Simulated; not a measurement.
## Collinear magnetic orders of hypothetical GdMg2Si2

Wanted: the moments of hypothetical GdMg2Si2 and the energy of each order that was tried.

Method: PBEsol with U = 6 eV on Gd f; plane-wave spin-polarised DFT, collinear, default PAW files, relaxation of atoms and cell.

### Step 1. Set-up

The structure is tetragonal, space group I4/mmm (No. 139). Conventional cell: a = 4.366 Å, b = 4.366 Å, c = 10.776 Å, α = 90.00°, β = 90.00°, γ = 90.00°. Gd has 8 Si at 3.34 Å and 8 Mg at 3.47 Å nearest. Nearest to Mg lie 4 Si at 2.60 Å and 4 Mg at 3.09 Å and 4 Gd at 3.47 Å. Si has 1 Si at 2.56 Å and 4 Mg at 2.60 Å and 4 Gd at 3.34 Å nearest. invented: EuZn2Ge2 (I4/mmm) with Si for Ge, Mg for Zn, Gd for Eu. Farther neighbours are not listed.

### Step 2. Coarse relaxation

Cell and atoms are relaxed together, until forces and stress fall under their thresholds.

File input.yaml:

```yaml
crystal:
  lattice:
    - [-2.182842, 2.182842, 5.388145]
    - [2.182842, -2.182842, 5.388145]
    - [2.182842, 2.182842, -5.388145]
  atoms:
    - { symbol: Gd, position: [0.0, 0.0, 0.0], spin: 7.0 }
    - { symbol: Mg, position: [0.25, 0.75, 0.5] }
    - { symbol: Mg, position: [0.75, 0.25, 0.5] }
    - { symbol: Si, position: [0.61866134, 0.61866134, 0.0] }
    - { symbol: Si, position: [0.38133866, 0.38133866, 0.0] }
magnetization:
  spin_polarized: true
kpoints:
  mp_grid: { grid: [8, 8, 8] }
hamiltonian:
  xc: pbesol
  hubbard: { sites: [{ species: Gd, l: f, u_eff: 6.0 }] }
scf:
  occupations: { method: fermi_dirac, width: 0.1 }
  lower_state_search: "off"
relax:
  adjacent_minimum: "off"
  f_tol: 0.05
  max_steps: 40
  cell: { stress_tol: 0.5 }
```

Started as:

```sh
$ dft run input.yaml --threads 2 --pin off --max-ram 5120MiB --backend cpu --events-out ev --progress --plain --runs-dir out
```

Numbers of over 12 decimals in the logs are rounded to 6 here.

Log:

```text
basis.fft_grid_basis auto: the FFT boxes are laid along the combinations [[1, 0, 1], [0, 1, 1], [0, 0, 1]] of the cell's own vectors, 4.366, 4.366 and 6.210 Å long. The dense box has 30×30×45 points. Along the cell's own vectors, as sized, it would have 45×45×45, 2.25 times as many. Of the 16 symmetry operations that the crystal satisfies within crystal.symmetry.tolerance (time reversal apart; of a slab, those that k [...]
Gd: projections on atomic orbitals take those of the free atom [Kr 4d10] 4f7 5s2 5p6 5d1 6s2, of charge +0.00 (hamiltonian.pseudopotentials.projection_atoms); the dataset's partial waves leave at most 2.5e-4 of an orbital's norm unspanned inside its sphere
Mg: projections on atomic orbitals take those of the free atom [He] 2s2 2p6 3s2, of charge +0.00 (hamiltonian.pseudopotentials.projection_atoms); the dataset's partial waves leave at most 2.0e-8 of an orbital's norm unspanned inside its sphere
Si: projections on atomic orbitals take those of the free atom [Ne] 3s2 3p2, of charge +0.00 (hamiltonian.pseudopotentials.projection_atoms); the dataset's partial waves leave at most 6.1e-8 of an orbital's norm unspanned inside its sphere
Engine: dft, aarch64-unknown-linux-gnu
Pseudopotentials: kind: paw
Pseudopotential: Gd, paw, valence charge 18, recommended cutoff 420 eV (normal), Gd.paw
Pseudopotential: Mg, paw, valence charge 10, recommended cutoff 420 eV (normal), Mg.paw
Pseudopotential: Si, paw, valence charge 4, recommended cutoff 420 eV (normal), Si.paw
Functional definition: PBEsol
  exchange = pbesol_x
  correlation = pbesol_c
Crystal: 5 atoms, lattice volume = 102.694 Å³
Basis set: ecut = 420 eV, 2067 PW (Γ), FFT grids on a1+a3, a2+a3, a3, exchange–correlation on 60×60×90 points (8 copies of the dense FFT grid, shifted against one another)
Bands: 32, of which v1, the nominal top of the filled ones, is band 23 counted from 1 (22 counted from 0)
Symmetry: 16 space group operations
Space group: I4/mmm (ITA 139), of the structure as read, at distance tolerance 4.7e-5 Å
Magnetic group: BNS 139.531 (UNI 1191), of the structure as read, at distance tolerance 4.7e-5 Å
k-points: 59 of 512
Non-local potential: Gd, projectors of the file, l = 0: 3, l = 1: 2, l = 2: 2, l = 3: 3
Non-local potential: Mg, projectors of the file, l = 0: 3, l = 1: 2, l = 2: 1
Non-local potential: Si, projectors of the file, l = 0: 2, l = 1: 2, l = 2: 2
PAW form: soft (Blöchl's): semilocal exchange-correlation on the pseudo side does not see the compensation charge
PAW frozen core: Gd, regenerated for the run's functional, and the local potential with it (the file was generated under x = pbe(κ = 0.804, μ = 0.219515), c = pbe(β = 0.066725))
PAW frozen core: Mg, regenerated for the run's functional, and the local potential with it (the file was generated under x = pbe(κ = 0.804, μ = 0.219515), c = pbe(β = 0.066725))
PAW frozen core: Si, regenerated for the run's functional, and the local potential with it (the file was generated under x = pbe(κ = 0.804, μ = 0.219515), c = pbe(β = 0.066725))
PAW one-centre angular grid: Gd, 590 points (default); XC on 64 Gauss nodes
PAW one-centre angular grid: Mg, 110 points (default); XC on 64 Gauss nodes
PAW one-centre angular grid: Si, 110 points (default); XC on 64 Gauss nodes
Initial density: superposition of atomic densities (chi_scale 0.1, normalization cell, long waves kept (reshape's long-wave potential 0.00 eV rms))
Starting moments: Σ|m| = 7 μB on 1 of 5 sites
Initial wavefunctions: pseudopotential atomic-orbital guess
Functional: x = pbesol(κ = 0.804, μ = 0.123457), c = pbesol(β = 0.046)
SCF iter   1: F=—  HF=-14293.964285 eV  |F-HF|=—  |Δ(HF+E_count)|=         —  Δρ=1.68e-1 (↑1.42e-1 ↓1.68e-1)  dr2=1.71e0  dr2_m=2.25e1  M=7.626 μB ∫|m|=7.773 μB  β_m=1.00  ethr=3.10e-3  ⟨swp⟩=6.2  Hψ=17193  notcnv=0
[...]
SCF 1 converged in 12 iterations: F = -14296.527546 eV  dr2 = 2.75e-8
[...]
relax step   1: F+E_penalty+E_count = -14296.52754623 eV  Δ(F+E_penalty+E_count) = +0.000e0 eV  max|allowed force component| = 1.760e0 eV/Å  Δτ_max = 0.0000 Å  P = -0.919 GPa  Ω = 102.694 Å³  (12 SCF iters, dr2 threshold 1.00e-7 eV, accepted)
[...]
relax step   2: F+E_penalty+E_count = -14296.99187161 eV  Δ(F+E_penalty+E_count) = -4.643e-1 eV  max|allowed force component| = 1.929e-1 eV/Å  Δτ_max = 0.1624 Å  P = +1.110 GPa  Ω = 98.258 Å³  energy of the carried Pulay correction = +6.559e-4 eV  (8 SCF iters, dr2 threshold 5.00e-7 eV, accepted)
[...]
relax step   4: F+E_penalty+E_count = -14297.01109153 eV  Δ(F+E_penalty+E_count) = -6.278e-3 eV  max|allowed force component| = 2.789e-2 eV/Å  Δτ_max = 0.0158 Å  P = -0.040 GPa  Ω = 99.642 Å³  energy of the carried Pulay correction = +4.481e-4 eV  (6 SCF iters, dr2 threshold 5.00e-7 eV, accepted)
[...]
relax step   5: F+E_penalty+E_count = -14297.01181352 eV  Δ(F+E_penalty+E_count) = -7.220e-4 eV  max|allowed force component| = 2.882e-2 eV/Å  Δτ_max = 0.0000 Å  P = -0.024 GPa  Ω = 99.642 Å³  stress off target by 1.17e-1 GPa  SCF on the basis re-selected at this cell (its energy is not comparable with the rows above)  (5 SCF iters)
basis re-selected at this cell: Δ(F+E_penalty+E_count) = -7.220e-4 eV, ΔP = +0.016 GPa vs the last step (what re-selecting the basis moved, of the pressure what is left beyond the Pulay correction that the steps carried, after the strain that the cell walked since its last selection, with what the two solves' SCF thresholds leave and, on support functions, any second-order correction that the steps lacked; it is no m [...]
SCF converged after 5 iterations
Magnetization: 7.2150 μB (26.6075 up, 19.3925 down)
Absolute magnetization: 7.3656 μB (∫|ρ↑−ρ↓|, with the PAW one-centre terms)
Spin contamination: 0.0521 ħ² per cell (⟨S²⟩ above its minimum at these occupations)
Per-site moments (μB) at R_I (Å): [(7.121980, 1.305707), (-0.00619084, 1.110632), (-0.00619084, 1.110632), (-0.013944, 0.964804), (-0.013944, 0.964804)]
Free energy (F): -14297.011814 eV
Harris-Foulkes:  -14297.011814 eV  (|F-HF|=3.02e-10)
Internal energy: -14296.947884 eV  (E = F + TS)
E sigma→0 (E₀):  -14296.979849 eV
Entropy (-TS):   -0.063930 eV (-12.786 meV/atom)
Fermi energy:    9.669042 eV
--- Per-component energies (eV) ---
  E_band       = -698.831901
  E_kinetic    = 637.733058
  E_local      = -5454.729557  (includes V_loc(G=0)·N_el)
  E_nonlocal   = 532.238394
  E_hartree    = 2094.562596
  E_xc         = -400.789077
  E_vxc        = -423.599051  (∫ρ·V_xc dr)
  E_hubbard    = 0.066142  (on-site DFT+U / exact-exchange correction)
  E_vhub       = -20.914502  (the Hubbard potential's part of the band-sum identity)
  E_paw        = -7903.770149  (= ΣΔE_a)
  E_vpaw       = -158.685001  (= ΣTr[D̂ρ^β])
  E_aug_tail   = 0.000007  (compensation charges beyond the density's cutoff)
  E_ewald      = -3803.101316
  E_core_change = 0.842017  (= ΣΔE_core)
  E_smearing   = -0.063930  (= −TS)
  E_closure    = 0.000000  (closes the sum)
  Σ components = -14297.011814   (vs F -14297.011814, Δ=0.00e0)
--- Forces (eV/Å), atoms counted from 1 ---
  atom   1  Gd    -0.00000000     0.00000000     0.00000000
  atom   2  Mg     0.00000000     0.00000000     0.00000000
  atom   3  Mg     0.00000000    -0.00000000     0.00000000
  atom   4  Si     0.00000000    -0.00000000    -0.02882113
  atom   5  Si     0.00000000    -0.00000000     0.02882113
  max |Σ_I F_I| component: 1.73e-17 eV/Å
--- Stress (GPa, compression-positive) ---
        0.021763       0.000000       0.000000
        0.000000       0.021763       0.000000
       -0.000000       0.000000      -0.116749
  P = ⅓ Tr σ = -0.0244 GPa (-0.244 kbar)
Occupation matrices written to <dir>
--- Relaxed structure (4 steps of the walk, 4 accepted, 1 SCFs on fresh bases) ---
  F+E_penalty+E_count = -14297.01181352 eV   max|allowed force component| = 2.882e-2 eV/Å   (the final SCF, on the basis selected at the relaxed cell)
  cell:  # Å, volume = 99.6424 Å³
    - [-2.079881, 2.079881, 5.758467]
    - [2.079881, -2.079881, 5.758467]
    - [2.079881, 2.079881, -5.758467]
  atoms:
    - { symbol: Gd, position: [-1.54536908058129e-18, -1.5453690805812898e-18, 0] }
    - { symbol: Mg, position: [0.25, 0.75, 0.5] }
    - { symbol: Mg, position: [0.75, 0.25, 0.5] }
    - { symbol: Si, position: [0.601543, 0.601543, 0] }
    - { symbol: Si, position: [0.398457, 0.398457, 0] }
```

The job ended after 52 s (2 threads of Arm Neoverse V2, shared host; peak memory 0.72 GiB; 1.7 min of CPU time).

The steps of the relaxation:

```csv
step,energy less that of the first step (eV),largest force component (eV/Å),pressure (GPa),volume (Å³)
1,0.0000,1.7603,-0.92,102.69
2,-0.4643,0.1929,1.11,98.26
3,-0.4773,0.1649,-0.58,100.41
4,-0.4835,0.0279,-0.04,99.64
5*,-0.4843,0.0288,-0.02,99.64
```

Relaxation steps marked * repeat the geometry before them on a plane-wave basis chosen anew for their cell, so energy and pressure can jump there.

The run keeps the 16 symmetry operations that it works with, so distortions that break them were not tested.

```csv
"conventional cell, symmetrised",before,after,change
a (Å),4.366,4.160,-4.7 %
b (Å),4.366,4.160,-4.7 %
c (Å),10.776,11.517,+6.9 %
volume (Å³/atom),20.54,19.93,-3.0 %
```

The atoms that moved most (Å, as changes of fractional coordinates times the final cell):

```csv
atom,dx,dy,dz,length
Si4,0.000,0.000,-0.197,0.197
Si5,0.000,0.000,0.197,0.197
```

The relaxed structure:

```cif
data_structure
_symmetry_space_group_name_H-M 'P 1'
_symmetry_Int_Tables_number 1
_cell_length_a 6.4662
_cell_length_b 6.4662
_cell_length_c 6.4662
_cell_angle_alpha 142.474
_cell_angle_beta 142.474
_cell_angle_gamma 54.115
_cell_volume 99.64
loop_
_atom_site_label
_atom_site_type_symbol
_atom_site_fract_x
_atom_site_fract_y
_atom_site_fract_z
_atom_site_occupancy
Gd1 Gd 0.00000 0.00000 0.00000 1
Mg2 Mg 0.25000 0.75000 0.50000 1
Mg3 Mg 0.75000 0.25000 0.50000 1
Si4 Si 0.60154 0.60154 0.00000 1
Si5 Si 0.39846 0.39846 0.00000 1
```

The relaxation ends with a largest force component of 0.029 eV/Å and a pressure of -0.02 GPa.

### Step 3. Relaxing the structure

This relaxation starts from the cell in which the run before ended, with a plane-wave basis chosen for that cell.

input.yaml, the sections that differ from step 2:

```yaml
crystal:
  lattice:
    - [-2.07988142, 2.07988142, 5.75846739]
    - [2.07988142, -2.07988142, 5.75846739]
    - [2.07988142, 2.07988142, -5.75846739]
  atoms:
    - { symbol: Gd, position: [0.0, 0.0, 0.0], spin: 7.0 }
    - { symbol: Mg, position: [0.25, 0.75, 0.5] }
    - { symbol: Mg, position: [0.75, 0.25, 0.5] }
    - { symbol: Si, position: [0.60154262, 0.60154262, 0.0] }
    - { symbol: Si, position: [0.39845738, 0.39845738, 0.0] }
kpoints:
  mp_grid: { grid: [12, 12, 12] }
relax:
  adjacent_minimum: "off"
  f_tol: 0.01
  max_steps: 60
  cell: {}
# magnetization, hamiltonian, scf: as in step 2
```

Log:

```text
[...]
Crystal: 5 atoms, lattice volume = 99.642 Å³
Basis set: ecut = 420 eV, 1951 PW (Γ), FFT grids on a1+a3, a2+a3, a3, exchange–correlation on 60×60×90 points (8 copies of the dense FFT grid, shifted against one another)
Bands: 32, of which v1, the nominal top of the filled ones, is band 23 counted from 1 (22 counted from 0)
Symmetry: 16 space group operations
[...]
k-points: 163 of 1728
[...]
Starting moments: Σ|m| = 7 μB on 1 of 5 sites
[...]
SCF iter   1: F=—  HF=-14294.394804 eV  |F-HF|=—  |Δ(HF+E_count)|=         —  Δρ=1.71e-1 (↑1.43e-1 ↓1.71e-1)  dr2=1.47e0  dr2_m=2.23e1  M=7.558 μB ∫|m|=7.695 μB  β_m=1.00  ethr=3.10e-3  ⟨swp⟩=6.3  Hψ=47406  notcnv=0
[...]
SCF iter  19: F=-14297.004946 eV  HF=-14297.004946 eV  |F-HF|=8.66e-9  |Δ(HF+E_count)|=   6.79e-8  Δρ=4.11e-6 (↑4.11e-6 ↓3.42e-6)  dr2=2.09e-8  dr2_m=1.02e-8  M=7.214 μB ∫|m|=7.367 μB  ethr=1.55e-10  ⟨swp⟩=2.6  Hψ=34299  notcnv=0
SCF 1 converged in 19 iterations: F = -14297.004946 eV  dr2 = 2.09e-8
[...]
relax step   1: F+E_penalty+E_count = -14297.00494643 eV  Δ(F+E_penalty+E_count) = +0.000e0 eV  max|allowed force component| = 5.104e-2 eV/Å  Δτ_max = 0.0000 Å  P = -0.072 GPa  Ω = 99.642 Å³  (19 SCF iters, dr2 threshold 1.00e-7 eV, accepted)
[...]
relax step   2: F+E_penalty+E_count = -14297.00510873 eV  Δ(F+E_penalty+E_count) = -1.623e-4 eV  max|allowed force component| = 1.933e-2 eV/Å  Δτ_max = 0.0022 Å  P = -0.001 GPa  Ω = 99.549 Å³  energy of the carried Pulay correction = +1.464e-5 eV  (5 SCF iters, dr2 threshold 1.63e-7 eV, accepted)
[...]
relax step   4: F+E_penalty+E_count = -14297.00511347 eV  Δ(F+E_penalty+E_count) = +1.027e-5 eV  max|allowed force component| = 3.274e-3 eV/Å  Δτ_max = 0.0000 Å  P = -0.014 GPa  Ω = 99.575 Å³  stress off target by 1.88e-2 GPa  SCF on the basis re-selected at this cell (its energy is not comparable with the rows above)  (4 SCF iters)
basis re-selected at this cell: Δ(F+E_penalty+E_count) = +1.027e-5 eV, ΔP = -0.000 GPa vs the last step (what re-selecting the basis moved, of the pressure what is left beyond the Pulay correction that the steps carried, after the strain that the cell walked since its last selection, with what the two solves' SCF thresholds leave and, on support functions, any second-order correction that the steps lacked; it is no m [...]
SCF converged after 4 iterations
Magnetization: 7.2118 μB (26.6059 up, 19.3941 down)
Absolute magnetization: 7.3654 μB (∫|ρ↑−ρ↓|, with the PAW one-centre terms)
[...]
Per-site moments (μB) at R_I (Å): [(7.121762, 1.304737), (-0.00656427, 1.111296), (-0.00656427, 1.111296), (-0.014103, 0.962316), (-0.014103, 0.962316)]
Free energy (F): -14297.005113 eV
[...]
Internal energy: -14296.936453 eV  (E = F + TS)
E sigma→0 (E₀):  -14296.970783 eV
Entropy (-TS):   -0.068661 eV (-13.732 meV/atom)
Fermi energy:    9.698135 eV
[...]
--- Forces (eV/Å), atoms counted from 1 ---
  atom   1  Gd     0.00000000     0.00000000     0.00000000
  atom   2  Mg     0.00000000     0.00000000     0.00000000
  atom   3  Mg     0.00000000     0.00000000     0.00000000
  atom   4  Si    -0.00000000     0.00000000     0.00327421
  atom   5  Si    -0.00000000     0.00000000    -0.00327421
  max |Σ_I F_I| component: 3.74e-17 eV/Å
--- Stress (GPa, compression-positive) ---
       -0.018777       0.000000       0.000000
        0.000000      -0.018777      -0.000000
        0.000000      -0.000000      -0.003703
  P = ⅓ Tr σ = -0.0138 GPa (-0.138 kbar)
Occupation matrices written to <dir>
--- Relaxed structure (3 steps of the walk, 3 accepted, 1 SCFs on fresh bases) ---
[...]
cell:  # Å, volume = 99.5751 Å³
    - [-2.078939, 2.078939, 5.759794]
    - [2.078939, -2.078939, 5.759794]
    - [2.078939, 2.078939, -5.759794]
  atoms:
    - { symbol: Gd, position: [0, 0, 0] }
    - { symbol: Mg, position: [0.250000, 0.750000, 0.500000] }
    - { symbol: Mg, position: [0.750000, 0.250000, 0.500000] }
    - { symbol: Si, position: [0.601257, 0.601257, 0] }
    - { symbol: Si, position: [0.398743, 0.398743, 0] }
```

It took 2 min on 2 threads; peak memory 1.3 GiB; 3.9 min of CPU time.

Little changed from the start: no atom moved by 0.005 Å and no cell edge by 0.1 %.

### Step 4. Start 1: ferro +

The density is converged from the given moments; the state reached depends on that start.

All moments start parallel, the simplest order.

input.yaml, the sections that differ from step 3:

```yaml
crystal:
  lattice:
    - [-2.07893933, 2.07893933, 5.75979432]
    - [2.07893933, -2.07893933, 5.75979432]
    - [2.07893933, 2.07893933, -5.75979432]
  atoms:
    - { symbol: Gd, position: [0.0, 0.0, 0.0], spin: 7.0 }
    - { symbol: Mg, position: [0.25, 0.75, 0.5] }
    - { symbol: Mg, position: [0.75, 0.25, 0.5] }
    - { symbol: Si, position: [0.60125738, 0.60125738, 0.0] }
    - { symbol: Si, position: [0.39874262, 0.39874262, 0.0] }
checkpoint:
  write: ground.run
  compress: false
  write_wavefunctions: false
  write_every: 100000
# magnetization, kpoints, hamiltonian, scf: as in step 3
# relax: removed
```

Log:

```text
[...]
Crystal: 5 atoms, lattice volume = 99.575 Å³
Basis set: ecut = 420 eV, 1951 PW (Γ), FFT grids on a1+a3, a2+a3, a3
Bands: 32, of which v1, the nominal top of the filled ones, is band 23 counted from 1 (22 counted from 0)
Symmetry: 16 space group operations
[...]
k-points: 163 of 1728
[...]
Starting moments: Σ|m| = 7 μB on 1 of 5 sites
[...]
SCF iter   1: F=—  HF=-14294.396651 eV  |F-HF|=—  |Δ(HF+E_count)|=         —  Δρ=1.71e-1 (↑1.43e-1 ↓1.71e-1)  dr2=1.48e0  dr2_m=2.23e1  M=7.558 μB ∫|m|=7.693 μB  β_m=1.00  ethr=3.10e-3  ⟨swp⟩=6.3  Hψ=47379  notcnv=0
[...]
SCF iter  20: F=-14297.005115 eV  HF=-14297.005115 eV  |F-HF|=8.19e-11  |Δ(HF+E_count)|=   3.61e-8  Δρ=3.68e-7 (↑2.80e-7 ↓3.68e-7)  dr2=2.09e-10  dr2_m=5.32e-11  M=7.212 μB ∫|m|=7.365 μB  ethr=1.87e-11  ⟨swp⟩=1.4  Hψ=29675  notcnv=0
SCF 1 converged in 20 iterations: F = -14297.005115 eV  dr2 = 2.09e-10
[...]
SCF converged after 20 iterations
an eigenvalue changed by more than its tolerance at an iteration that met the thresholds in force, so the SCF went on 1 time: the last check found none over its tolerance
Magnetization: 7.2118 μB (26.6059 up, 19.3941 down)
Absolute magnetization: 7.3655 μB (∫|ρ↑−ρ↓|, with the PAW one-centre terms)
[...]
Per-site moments (μB) at R_I (Å): [(7.121766, 1.304737), (-0.0065639, 1.111296), (-0.0065639, 1.111296), (-0.014104, 0.962316), (-0.014104, 0.962316)]
Free energy (F): -14297.005115 eV
[...]
Internal energy: -14296.936455 eV  (E = F + TS)
E sigma→0 (E₀):  -14296.970785 eV
Entropy (-TS):   -0.068661 eV (-13.732 meV/atom)
Fermi energy:    9.698142 eV
[...]
Occupation matrices written to <dir>
```

It took 58 s on 2 threads; peak memory 1.1 GiB.

The column dr2 measures how far the density is from self-consistency, as an energy; F and HF (Harris–Foulkes) agree once it is small.

Site moment by atom:

```csv
atom,site moment (μB)
Gd1,7.12
Mg2,-0.01
Mg3,-0.01
Si4,-0.01
Si5,-0.01
```

The run ends ferromagnetic, with moments up to 7.12 μB.

(Continued in part 2 of 2.)

[Logs and program files are shortened in this print: banners, set-up blocks, solver, clock and traceback lines can be left out without a mark of their own.]

[Logs are printed without paths, hosts, clocks, repeated set-up lines and the standing remarks that a program may print on its own settings, such as how far it seeks lower states.]

[Hosts, paths, dates, database ids (printed as entryN), source tags and the programs' standing remarks are cut or masked in the printed files.]

[Where a cell is said to come from a database of computed structures, the database is the Materials Project.]
